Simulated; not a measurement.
## Mn3Pd5: which magnetic order is lowest

A self-consistent run ends on one state, which hangs on the start. Several orders of Mn3Pd5 are therefore started and their energies compared.

Method: PBEsol; plane-wave spin-polarised DFT, collinear, default PAW files, self-consistent single point.

In doubt: warnings of the run leave room for a lower electronic state (step 2), so energies may not be the lowest and differences between runs may mislead.

### 1. Set-up

Symmetry: Cmmm, No. 65, orthorhombic system. Conventional cell: a = 7.169 Å, b = 8.168 Å, c = 4.099 Å, α = 90.00°, β = 90.00°, γ = 90.00°. Nearest to Mn lie 8 Pd at 2.60 to 2.72 Å. Nearest to Mn lie 10 Pd at 2.70 to 2.76 Å. Nearest to Pd lie 8 Pd at 2.72 to 2.85 Å and 4 Mn at 2.75 Å. Pd has 6 Mn at 2.72 to 2.73 Å and 6 Pd at 2.72 to 2.90 Å nearest. Nearest to Pd lie 6 Mn at 2.60 to 2.76 Å and 6 Pd at 2.85 to 2.90 Å. Farther neighbours are not listed.

### 2. Start 1: ferro +++

The first start has every moment pointing the same way.

File input.yaml:

```yaml
crystal:
  lattice:
    - [3.584562915, -4.08395016, 0.0]
    - [3.584562915, 4.08395016, 0.0]
    - [0.0, 0.0, 4.09911628]
  atoms:
    - { symbol: Mn, position: [0.0, 0.0, 0.0], spin: 3.5 }
    - { symbol: Mn, position: [0.27565858, 0.72434142, 0.5], spin: 3.5 }
    - { symbol: Mn, position: [0.72434142, 0.27565858, 0.5], spin: 3.5 }
    - { symbol: Pd, position: [0.5, 0.5, 0.0] }
    - { symbol: Pd, position: [0.5, 0.0, 0.0] }
    - { symbol: Pd, position: [0.0, 0.5, 0.0] }
    - { symbol: Pd, position: [0.2235008, 0.2235008, 0.5] }
    - { symbol: Pd, position: [0.7764992, 0.7764992, 0.5] }
magnetization:
  spin_polarized: true
kpoints:
  mp_grid: { grid: [8, 8, 12] }
hamiltonian:
  xc: pbesol
scf:
  occupations: { method: fermi_dirac, width: 0.1 }
checkpoint:
  write: ground.run
  compress: false
  write_wavefunctions: false
  write_every: 100000
```

Started as:

```sh
$ dft run input.yaml --threads 4 --pin off --max-ram 8192MiB --backend cpu --events-out ev --progress --plain --runs-dir out
```

Numbers of over 12 decimals in the logs are rounded to 6 here.

Log:

```text
Engine: dft, aarch64-unknown-linux-gnu
Pseudopotentials: kind: paw
Pseudopotential: Mn, paw, valence charge 15, recommended cutoff 420 eV (normal), Mn.paw
Pseudopotential: Pd, paw, valence charge 18, recommended cutoff 420 eV (normal), Pd.paw
Functional definition: PBEsol
  exchange = pbesol_x
  correlation = pbesol_c
Crystal: 8 atoms, lattice volume = 120.015 Å³
Basis set: ecut = 420 eV, 2371 PW (Γ)
Bands: 88, of which v1, the nominal top of the filled ones, is band 68 counted from 1 (67 counted from 0)
Symmetry: 8 space group operations
Space group: Cmmm (ITA 65), of the structure as read, at distance tolerance 4.9e-5 Å
Magnetic group: BNS 65.481 (UNI 579), of the structure as read, at distance tolerance 4.9e-5 Å
k-points: 147 of 768
Non-local potential: Mn, projectors of the file, l = 0: 3, l = 1: 2, l = 2: 3, l = 3: 1
Non-local potential: Pd, projectors of the file, l = 0: 2, l = 1: 2, l = 2: 2, l = 3: 1
PAW form: soft (Blöchl's): semilocal exchange-correlation on the pseudo side does not see the compensation charge
PAW frozen core: Mn, regenerated for the run's functional, and the local potential with it (the file was generated under x = pbe(κ = 0.804, μ = 0.219515), c = pbe(β = 0.066725))
PAW frozen core: Pd, regenerated for the run's functional, and the local potential with it (the file was generated under x = pbe(κ = 0.804, μ = 0.219515), c = pbe(β = 0.066725))
PAW one-centre angular grid: Mn, 590 points (default); XC on 64 Gauss nodes
PAW one-centre angular grid: Pd, 590 points (default); XC on 64 Gauss nodes
Initial density: superposition of atomic densities (chi_scale 0.1, normalization cell, long waves kept (reshape's long-wave potential 0.01 eV rms))
Starting moments: Σ|m| = 10.5 μB on 3 of 8 sites
Initial wavefunctions: pseudopotential atomic-orbital guess
Functional: x = pbesol(κ = 0.804, μ = 0.123457), c = pbesol(β = 0.046)
SCF iter   1: F=—  HF=-46157.420423 eV  |F-HF|=—  |Δ(HF+E_count)|=         —  Δρ=1.82e-1 (↑1.51e-1 ↓1.82e-1)  dr2=2.07e2  dr2_m=4.29e-1  M=9.743 μB ∫|m|=9.931 μB  β_m=0.30  ethr=3.10e-3  ⟨swp⟩=5.1  Hψ=80965  notcnv=0  defer=696
Mixer restart at iter 1: flushing history
preconditioner: auto → Kerker (q_TF=auto, 2.782 Å⁻¹)  [metal: Δε(μ)=0.002 eV  Ē_g=6.975 eV  σ=0.100 eV  W_gap=0.01  n_scr=38 (ndim 8)  ℏωp=28.6 eV  f_vac=0.000  D(μ)=13.02/eV (n_scr^D=168)]
spin=Collinear: Kerker preconditioning applied to the charge; magnetization (m = ρ↑ − ρ↓) channel mixes plain (no charge-response kernel on spin).
SCF iter   2: F=—  HF=-46144.486651 eV  |F-HF|=—  |Δ(HF+E_count)|=    1.29e1  Δρ=6.98e-2 (↑5.02e-2 ↓6.98e-2)  dr2=2.44e1  dr2_m=7.61e-1  M=12.145 μB ∫|m|=12.314 μB  β_m=0.36  ethr=3.10e-3  ⟨swp⟩=3.1  Hψ=57903  notcnv=0  defer=1118
SCF iter   3: F=—  HF=-46141.085535 eV  |F-HF|=—  |Δ(HF+E_count)|=    3.40e0  Δρ=3.54e-2 (↑3.40e-2 ↓3.54e-2)  dr2=2.71e0  dr2_m=8.80e-1  M=13.116 μB ∫|m|=13.304 μB  β_m=0.48  ethr=3.10e-3  ⟨swp⟩=2.4  Hψ=44223  notcnv=0  defer=1282
SCF iter   4: F=—  HF=-46140.700884 eV  |F-HF|=—  |Δ(HF+E_count)|=   3.85e-1  Δρ=2.07e-2 (↑1.93e-2 ↓2.07e-2)  dr2=5.35e-1  dr2_m=3.03e-1  M=13.411 μB ∫|m|=13.634 μB  β_m=0.64  ethr=2.01e-3  ⟨swp⟩=2.0  Hψ=33226  notcnv=0  defer=1563
SCF iter   5: F=—  HF=-46140.696112 eV  |F-HF|=—  |Δ(HF+E_count)|=   4.77e-3  Δρ=9.13e-3 (↑8.54e-3 ↓9.13e-3)  dr2=3.07e-1  dr2_m=2.92e-3  M=13.505 μB ∫|m|=13.758 μB  β_m=0.56  ethr=3.97e-4  ⟨swp⟩=2.1  Hψ=47844  notcnv=0  defer=1609
SCF iter   6: F=—  HF=-46140.705383 eV  |F-HF|=—  |Δ(HF+E_count)|=   9.27e-3  Δρ=5.16e-3 (↑1.68e-3 ↓5.16e-3)  dr2=5.00e-2  dr2_m=5.50e-3  M=13.544 μB ∫|m|=13.801 μB  β_m=0.78  ethr=2.28e-4  ⟨swp⟩=2.0  Hψ=35074  notcnv=0  defer=1615
SCF iter   7: F=—  HF=-46140.720919 eV  |F-HF|=—  |Δ(HF+E_count)|=         —  Δρ=9.30e-4 (↑9.30e-4 ↓9.23e-4)  dr2=5.05e-3  dr2_m=2.31e-4  M=13.561 μB ∫|m|=13.819 μB  β_m=0.78  ethr=3.70e-5  ⟨swp⟩=2.0  Hψ=37266  notcnv=0  defer=1619
Mixer restart at iter 7: flushing history
SCF iter   8: F=—  HF=-46140.720252 eV  |F-HF|=—  |Δ(HF+E_count)|=   6.67e-4  Δρ=7.33e-4 (↑7.33e-4 ↓6.68e-4)  dr2=1.20e-3  dr2_m=2.25e-5  M=13.558 μB ∫|m|=13.817 μB  β_m=0.85  ethr=3.74e-6  ⟨swp⟩=2.0  Hψ=34829  notcnv=0  defer=1615
SCF iter   9: F=—  HF=-46140.721574 eV  |F-HF|=—  |Δ(HF+E_count)|=   1.32e-3  Δρ=3.63e-4 (↑2.39e-4 ↓3.63e-4)  dr2=8.16e-5  dr2_m=8.60e-5  M=13.554 μB ∫|m|=13.814 μB  β_m=0.90  ethr=8.88e-7  ⟨swp⟩=2.0  Hψ=41473  notcnv=0  defer=1610
SCF iter  10: F=—  HF=-46140.721646 eV  |F-HF|=—  |Δ(HF+E_count)|=   7.16e-5  Δρ=2.74e-4 (↑2.63e-4 ↓2.74e-4)  dr2=3.24e-4  dr2_m=5.96e-6  M=13.554 μB ∫|m|=13.815 μB  β_m=0.90  ethr=6.05e-8  ⟨swp⟩=2.0  Hψ=44716  notcnv=0  defer=1611
SCF iter  11: F=—  HF=-46140.721651 eV  |F-HF|=—  |Δ(HF+E_count)|=   5.51e-6  Δρ=1.23e-4 (↑1.23e-4 ↓5.53e-5)  dr2=1.83e-5  dr2_m=4.71e-6  M=13.552 μB ∫|m|=13.813 μB  β_m=0.78  ethr=6.05e-8  ⟨swp⟩=2.0  Hψ=44829  notcnv=0  defer=1610
SCF iter  12: F=—  HF=-46140.721643 eV  |F-HF|=—  |Δ(HF+E_count)|=   8.44e-6  Δρ=1.17e-5 (↑1.12e-5 ↓1.17e-5)  dr2=7.74e-7  dr2_m=8.58e-9  M=13.553 μB ∫|m|=13.814 μB  β_m=0.89  ethr=1.36e-8  ⟨swp⟩=2.0  Hψ=39155  notcnv=0  defer=1610
SCF iter  13: F=—  HF=-46140.721643 eV  |F-HF|=—  |Δ(HF+E_count)|=   6.66e-8  Δρ=1.60e-5 (↑1.60e-5 ↓4.68e-6)  dr2=3.12e-7  dr2_m=5.17e-8  M=13.553 μB ∫|m|=13.814 μB  β_m=0.74  ethr=5.73e-10  ⟨swp⟩=2.0  Hψ=43983  notcnv=0  defer=1610
SCF iter  14: F=—  HF=-46140.721643 eV  |F-HF|=—  |Δ(HF+E_count)|=   1.03e-7  Δρ=2.49e-6 (↑2.49e-6 ↓1.32e-6)  dr2=1.95e-8  dr2_m=1.43e-9  M=13.553 μB ∫|m|=13.814 μB  β_m=0.86  ethr=2.31e-10  ⟨swp⟩=2.0  Hψ=38958  notcnv=0  defer=1610
SCF iter  15: F=-46140.721643 eV  HF=-46140.721643 eV  |F-HF|=3.07e-9  |Δ(HF+E_count)|=   3.12e-9  Δρ=8.70e-7 (↑7.24e-7 ↓8.70e-7)  dr2=3.51e-9  dr2_m=2.05e-11  M=13.553 μB ∫|m|=13.814 μB  ethr=1.44e-11  ⟨swp⟩=1.1  Hψ=66040  notcnv=0
SCF 1 converged in 15 iterations: F = -46140.721643 eV  dr2 = 3.51e-9
  greatest PAW one-centre occupation: 1.002 electrons in one spin orbital (limit 2), on the Mn atom at site 0 (counted from 0), in its partial waves of l = 1
WARN: an SCF from ferrimagnetic starting moments (-3.98, 3.97, 3.97, 0.00, 0.00, 0.00, 0.00, 0.00 Bohr magnetons, atom by atom) was not made, by what the run has read of turns of its moments that order reads lower: the deck asks for what bars it, or types moments that do (magnetization.spin_polarized, in the input reference, names some of the keys), or the run goes by scf.lower_state_search: light, the default, which as a rule tries one only behind a close that has lost an order of both signs, or on which an open d or half-filled 4f shell of a PAW file has lost a moment that was set nearer to Hund's than to what is left; [rest of the remark cut]
SCF converged after 15 iterations
Magnetization: 13.5530 μB (74.2765 up, 60.7235 down)
Absolute magnetization: 13.8141 μB (∫|ρ↑−ρ↓|, with the PAW one-centre terms)
Spin contamination: 0.3463 ħ² per cell (⟨S²⟩ above its minimum at these occupations)
Per-site moments (μB) at R_I (Å): [(3.874947, 1.073140), (3.912305, 1.113523), (3.912305, 1.113523), (0.229015, 1.120751), (0.296044, 1.120751), (0.296044, 1.120751), (0.298019, 1.073140), (0.298019, 1.073140)]
Free energy (F): -46140.721643 eV
Harris-Foulkes:  -46140.721643 eV  (|F-HF|=3.07e-9)
Internal energy: -46140.626142 eV  (E = F + TS)
E sigma→0 (E₀):  -46140.673893 eV
Entropy (-TS):   -0.095500 eV (-11.938 meV/atom)
Fermi energy:    17.533229 eV
--- Per-component energies (eV) ---
  E_band       = -1501.164267
  E_kinetic    = 3467.801662
  E_local      = -14758.657484  (includes V_loc(G=0)·N_el)
  E_nonlocal   = 1843.353041
  E_hartree    = 5994.257515
  E_xc         = -1171.989584
  E_vxc        = -1484.369344  (∫ρ·V_xc dr)
  E_paw        = -22246.687798  (= ΣΔE_a)
  E_vpaw       = -2557.808363  (= ΣTr[D̂ρ^β])
  E_aug_tail   = 0.000969  (compensation charges beyond the density's cutoff)
  E_ewald      = -19270.726034
  E_core_change = 2.021571  (= ΣΔE_core)
  E_smearing   = -0.095500  (= −TS)
  E_closure    = 0.000000  (closes the sum)
  Σ components = -46140.721643   (vs F -46140.721643, Δ=0.00e0)
```

Run time: 87 s. Hardware: 4 threads of Arm Neoverse V1, shared host; peak memory 2.1 GiB.

In the SCF lines HF is the Harris–Foulkes energy and dr2 the Hartree energy of the density residual, in eV; the loop may stop once dr2 is under the threshold and the program's other checks hold. Hψ counts applications of the Hamiltonian.

Site moment by atom:

```tsv
atom	site moment (μB)
Mn1	3.87
Mn2	3.91
Mn3	3.91
Pd4	0.23
Pd5	0.30
Pd6	0.30
Pd7	0.30
Pd8	0.30
```

The run ends ferromagnetic, with moments up to 3.91 μB.

### 3. Run 2 (ferri +−−)

Now an order with opposed moments, at the same cutoff and smearing.

input.yaml: that of step 2 with these lines changed.

```diff
@@ -7,4 +7,4 @@
     - { symbol: Mn, position: [0.0, 0.0, 0.0], spin: 3.5 }
-    - { symbol: Mn, position: [0.27565858, 0.72434142, 0.5], spin: 3.5 }
-    - { symbol: Mn, position: [0.72434142, 0.27565858, 0.5], spin: 3.5 }
+    - { symbol: Mn, position: [0.27565858, 0.72434142, 0.5], spin: -3.5 }
+    - { symbol: Mn, position: [0.72434142, 0.27565858, 0.5], spin: -3.5 }
     - { symbol: Pd, position: [0.5, 0.5, 0.0] }
```

Log:

```text
[...]
Crystal: 8 atoms, lattice volume = 120.015 Å³
Basis set: ecut = 420 eV, 2371 PW (Γ)
Bands: 88, of which v1, the nominal top of the filled ones, is band 68 counted from 1 (67 counted from 0)
Symmetry: 8 space group operations
[...]
k-points: 147 of 768
[...]
Starting moments: Σ|m| = 10.5 μB on 3 of 8 sites
[...]
SCF iter   1: F=—  HF=-46157.745487 eV  |F-HF|=—  |Δ(HF+E_count)|=         —  Δρ=1.72e-1 (↑1.72e-1 ↓1.58e-1)  dr2=2.00e2  dr2_m=3.70e-1  M=-3.792 μB ∫|m|=9.709 μB  β_m=0.30  ethr=3.10e-3  ⟨swp⟩=5.0  Hψ=82009  notcnv=0  defer=788
[...]
SCF iter  15: F=-46141.010980 eV  HF=-46141.010980 eV  |F-HF|=3.83e-8  |Δ(HF+E_count)|=   9.20e-9  Δρ=2.97e-6 (↑2.97e-6 ↓2.26e-6)  dr2=4.26e-8  dr2_m=3.05e-10  M=-4.171 μB ∫|m|=12.748 μB  ethr=4.84e-11  ⟨swp⟩=1.0  Hψ=55564  notcnv=0
SCF 1 converged in 15 iterations: F = -46141.010980 eV  dr2 = 4.26e-8
[...]
SCF converged after 15 iterations
Magnetization: -4.1712 μB (65.4144 up, 69.5856 down)
Absolute magnetization: 12.7656 μB (∫|ρ↑−ρ↓|, with the PAW one-centre terms)
[...]
Per-site moments (μB) at R_I (Å): [(3.840583, 1.073140), (-3.888359, 1.113523), (-3.888359, 1.113523), (-0.108350, 1.120751), (-0.035763, 1.120751), (-0.035763, 1.120751), (-0.025792, 1.073140), (-0.025792, 1.073140)]
Free energy (F): -46141.010980 eV
[...]
Internal energy: -46140.896854 eV  (E = F + TS)
E sigma→0 (E₀):  -46140.953917 eV
Entropy (-TS):   -0.114126 eV (-14.266 meV/atom)
Fermi energy:    17.466761 eV
[...]
```

The job ended after 83 s (4 threads; peak memory 2.2 GiB; 5.4 min of CPU time).

Site moment by atom:

```tsv
atom	site moment (μB)
Mn1	3.84
Mn2	-3.89
Mn3	-3.89
Pd4	-0.11
Pd5	-0.04
Pd6	-0.04
Pd7	-0.03
Pd8	-0.03
```

The run ends ferrimagnetic, with moments up to 3.89 μB, 36.2 meV an atom below the first run in free energy.

### 4. Run 3 (antiferro q=(0,1/2,0) +−−++−)

Wavevectors q are in fractions of the reciprocal vectors of the first cell as typed.

The cell is doubled to 16 atoms to hold this order.

File input.yaml:

```yaml
crystal:
  lattice:
    - [3.584562915, -4.08395016, 0.0]
    - [7.16912583, 8.16790032, 0.0]
    - [0.0, 0.0, 4.09911628]
  atoms:
    - { symbol: Mn, position: [0.0, 0.0, 0.0], spin: 3.5 }
    - { symbol: Mn, position: [0.0, 0.5, 0.0], spin: -3.5 }
    - { symbol: Mn, position: [0.27565858, 0.36217071, 0.5], spin: -3.5 }
    - { symbol: Mn, position: [0.27565858, 0.86217071, 0.5], spin: 3.5 }
    - { symbol: Mn, position: [0.72434142, 0.13782929, 0.5], spin: 3.5 }
    - { symbol: Mn, position: [0.72434142, 0.63782929, 0.5], spin: -3.5 }
    - { symbol: Pd, position: [0.5, 0.25, 0.0] }
    - { symbol: Pd, position: [0.5, 0.75, 0.0] }
    - { symbol: Pd, position: [0.5, 0.0, 0.0] }
    - { symbol: Pd, position: [0.5, 0.5, 0.0] }
    - { symbol: Pd, position: [0.0, 0.25, 0.0] }
    - { symbol: Pd, position: [0.0, 0.75, 0.0] }
    - { symbol: Pd, position: [0.2235008, 0.1117504, 0.5] }
    - { symbol: Pd, position: [0.2235008, 0.6117504, 0.5] }
    - { symbol: Pd, position: [0.7764992, 0.3882496, 0.5] }
    - { symbol: Pd, position: [0.7764992, 0.8882496, 0.5] }
magnetization:
  spin_polarized: true
kpoints:
  mp_grid: { grid: [8, 4, 12] }
hamiltonian:
  xc: pbesol
scf:
  occupations: { method: fermi_dirac, width: 0.1 }
checkpoint:
  write: ground.run
  compress: false
  write_wavefunctions: false
  write_every: 100000
```

Log:

```text
Engine: dft, aarch64-unknown-linux-gnu
Pseudopotentials: kind: paw
Pseudopotential: Mn, paw, valence charge 15, recommended cutoff 420 eV (normal), Mn.paw
Pseudopotential: Pd, paw, valence charge 18, recommended cutoff 420 eV (normal), Pd.paw
Functional definition: PBEsol
  exchange = pbesol_x
  correlation = pbesol_c
Crystal: 16 atoms, lattice volume = 240.031 Å³
Basis set: ecut = 420 eV, 4707 PW (Γ)
Bands: 175, of which v1, the nominal top of the filled ones, is band 135 counted from 1 (134 counted from 0)
Symmetry: 4 space group operations
[...]
SCF iter  14: F=—  HF=-92281.377369 eV  |F-HF|=—  |Δ(HF+E_count)|=   3.97e-8  Δρ=3.36e-6 (↑3.36e-6 ↓3.36e-6)  dr2=9.99e-8  dr2_m=1.82e-9  M=-0.000 μB ∫|m|=26.246 μB  β_m=0.73  ethr=7.52e-11  ⟨swp⟩=2.0  Hψ=65585  notcnv=0  defer=3982
SCF iter  15: F=-92281.377369 eV  HF=-92281.377369 eV  |F-HF|=5.39e-8  |Δ(HF+E_count)|=   1.51e-8  Δρ=2.15e-6 (↑2.15e-6 ↓2.15e-6)  dr2=6.02e-8  dr2_m=1.66e-10  M=-0.000 μB ∫|m|=26.245 μB  ethr=3.70e-11  ⟨swp⟩=1.1  Hψ=98321  notcnv=0
SCF 1 converged in 15 iterations: F = -92281.377369 eV  dr2 = 6.02e-8
[...]
```

It took 6.5 min on 4 threads; peak memory 6.2 GiB.

The run was cut off at the time limit after its SCF loop had closed; no result of it is taken.

### 5. Start 4: antiferro q=(0,1/2,1/2) +−+−−+

This order needs a doubled cell of 16 atoms.

File input.yaml:

```yaml
crystal:
  lattice:
    - [3.584562915, -4.08395016, 0.0]
    - [7.16912583, 8.16790032, 0.0]
    - [3.584562915, 4.08395016, 4.09911628]
  atoms:
    - { symbol: Mn, position: [0.0, 0.0, 0.0], spin: 3.5 }
    - { symbol: Mn, position: [0.0, 0.5, 0.0], spin: -3.5 }
    - { symbol: Mn, position: [0.27565858, 0.11217071, 0.5], spin: 3.5 }
    - { symbol: Mn, position: [0.27565858, 0.61217071, 0.5], spin: -3.5 }
    - { symbol: Mn, position: [0.72434142, 0.88782929, 0.5], spin: -3.5 }
    - { symbol: Mn, position: [0.72434142, 0.38782929, 0.5], spin: 3.5 }
    - { symbol: Pd, position: [0.5, 0.25, 0.0] }
    - { symbol: Pd, position: [0.5, 0.75, 0.0] }
    - { symbol: Pd, position: [0.5, 0.0, 0.0] }
    - { symbol: Pd, position: [0.5, 0.5, 0.0] }
    - { symbol: Pd, position: [0.0, 0.25, 0.0] }
    - { symbol: Pd, position: [0.0, 0.75, 0.0] }
    - { symbol: Pd, position: [0.2235008, 0.8617504, 0.5] }
    - { symbol: Pd, position: [0.2235008, 0.3617504, 0.5] }
    - { symbol: Pd, position: [0.7764992, 0.1382496, 0.5] }
    - { symbol: Pd, position: [0.7764992, 0.6382496, 0.5] }
magnetization:
  spin_polarized: true
kpoints:
  mp_grid: { grid: [8, 7, 14] }
hamiltonian:
  xc: pbesol
scf:
  occupations: { method: fermi_dirac, width: 0.1 }
checkpoint:
  write: ground.run
  compress: false
  write_wavefunctions: false
  write_every: 100000
```

Log:

```text
Engine: dft, aarch64-unknown-linux-gnu
Pseudopotentials: kind: paw
Pseudopotential: Mn, paw, valence charge 15, recommended cutoff 420 eV (normal), Mn.paw
Pseudopotential: Pd, paw, valence charge 18, recommended cutoff 420 eV (normal), Pd.paw
Functional definition: PBEsol
  exchange = pbesol_x
  correlation = pbesol_c
name one with --spill-dir DIR, on a local disk that has 1.79 GiB free on top of a fifth of its size, which is kept free (a 1 TiB disk: 206.59 GiB free)
with nothing else changed it takes a maximum of at least 9.01 GiB, with nothing to spare, and 9.91 GiB leaves up to a tenth: --max-ram 9.91GiB where that set the maximum, else more of the term that did, and with no share typed, where 9.91 GiB is over 0.88 of the host's memory or its container's limit, a share of 0.88 or more that holds the maximum too (--max-ram-frac F), where one does; The budget is ten elevenths of [...]
```

Run time: 1.7 s. Hardware: 4 threads; peak memory 0.26 GiB.

The program refused the input before any cycle.

### 6. Energies of the orders

Lowest of the starts tried; no proof of the ground state. Ranking, by row:

```tsv
typed order	final state	order kept	energy over the lowest (meV an atom)	energy (meV a magnetic atom)	largest moment (μB)	net moment (μB a cell)	atoms
ferri +--	ferrimagnetic	yes	0	0	3.888	-4.171	8
ferro +++	ferromagnetic	yes	36.17	96.45	3.912	13.55	8
```

### 7. Outcome

```yaml
lowest_state_found: ferrimagnetic (typed ferri +−−)
largest_site_moment_in_that_state: 3.89 μB
net_moment_a_cell_in_that_state: -4.17 μB
next_state: ferromagnetic, 96.4 meV a magnetic atom higher
```

Of the runs that finished, the ferrimagnetic state from the start «ferri +−−» lies lowest, with moments up to 3.89 μB, 96 meV a magnetic atom below the next, a ferromagnetic state. The moments on Mn change by no more than 1 % between the orders, so they keep their size. Not in the ranking, since the run did not finish: «antiferro q=(0,1/2,0) +−−++−» and «antiferro q=(0,1/2,1/2) +−+−−+».

To bear in mind: Only free energies at a smearing of 0.1 eV are compared; with states at the Fermi level the differences shift at zero width. Only 2 distinct collinear end states were compared; further patterns, canted and longer-period orders are not in the ranking. The cell is a computed entry of a database, at its computed volume; whether it is the phase that this substance takes at low temperature was not checked, so the results belong to this structure alone.

[Logs and program files are shortened in this print: banners, set-up blocks, solver, clock and traceback lines can be left out without a mark of their own.]

[Logs are printed without paths, hosts, clocks, repeated set-up lines and the standing remarks that a program may print on its own settings, such as how far it seeks lower states.]

[Hosts, paths, dates, database ids (printed as entryN), source tags and the programs' standing remarks are cut or masked in the printed files.]

[Where a cell is said to come from a database of computed structures, the database is the Materials Project.]
